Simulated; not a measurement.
The crystal is WO3 (P6/mmm).

```
W O
1.0
     7.29800    0.00000    0.00000
    -3.64900    6.32025    0.00000
     0.00000    0.00000    3.89900
W O
3 9
Direct
  0.50000 0.00000 0.00000
  0.50000 0.50000 0.00000
  0.00000 0.50000 0.00000
  0.50000 0.00000 0.50000
  0.50000 0.50000 0.50000
  0.00000 0.50000 0.50000
  0.21200 0.42400 0.00000
  0.78800 0.21200 0.00000
  0.57600 0.78800 0.00000
  0.78800 0.57600 0.00000
  0.21200 0.78800 0.00000
  0.42400 0.21200 0.00000
```

The cell and positions come from the Crystallography Open Database and are kept as given unless a step says otherwise. Spin-orbit coupling is left out unless a run names it.

Gaps computed with an electronic-structure code without a self-energy: LDA 0.51 eV, LDA+SOC 0.47 eV and HSE06+SOC 1.61 eV.

What gap should G0W0 on LDA give (6×6×6 mesh, 1242 empty bands, screening to 210 eV, hard PAW files)?

About 1.37 eV: on its mesh the run moves the gap from 0.52 eV by +0.85 eV. Spin-orbit coupling is not in that value; its −0.05 eV at the LDA level would bring it to about 1.33 eV. Bands and cutoff are finite, so the gap is not at the basis limit. The miss can reach some tenths of an eV and take either sign; the mesh is an error of its own. The 6×6×6 mesh is coarse for this cell (its supercell is 23 Å along the shortest edge). The RPA ε∞ on it, from the LDA start, is 7.30 and 10.91; such meshes misread the long-range screening, most where the gap is narrow. The many-body steps are scalar-relativistic: spin-orbit coupling is not in them.

Wall times in the study that this comes from, which may hold more runs than are used here (WO3, 12 atoms), all on 1 × NVIDIA GB200 (shared by up to 2 runs) with 16 threads of Arm Neoverse V2, shared host:

| run | level | k-mesh | cutoff | empty bands | screening cutoff | frequencies | wall time |
| --- | --- | --- | --- | --- | --- | --- | --- |
| SCF and bands | LDA | 6×6×6 | 420 eV | – | – | – | 1.6 s |
| G0W0 | LDA | 6×6×6 | 930 eV | 1242 | 210 eV | contour deformation | 15 min |
| SCF and bands | LDA, spin-orbit | 6×6×6 | 420 eV | – | – | – | 2.1 s |
| SCF and bands | HSE06, spin-orbit | 3×3×4 | 420 eV | – | – | – | 21 s |

[Paths, hosts, dates, memory and timing lines, banners, echoed tables and standing remarks are left out of the program output.]

[Logs are printed without paths, hosts, clocks, repeated set-up lines and the standing remarks that a program may print on its own settings, such as how far it seeks lower states.]

[Runs of the session that timed out or met a known fault of the program may be left out.]

[Cells called generated may have been cut or substituted from an entry of the Crystallography Open Database or the Materials Project.]

[Hosts, paths, dates, database ids (printed as entryN), source tags and the programs' standing remarks are cut or masked in the printed files.]
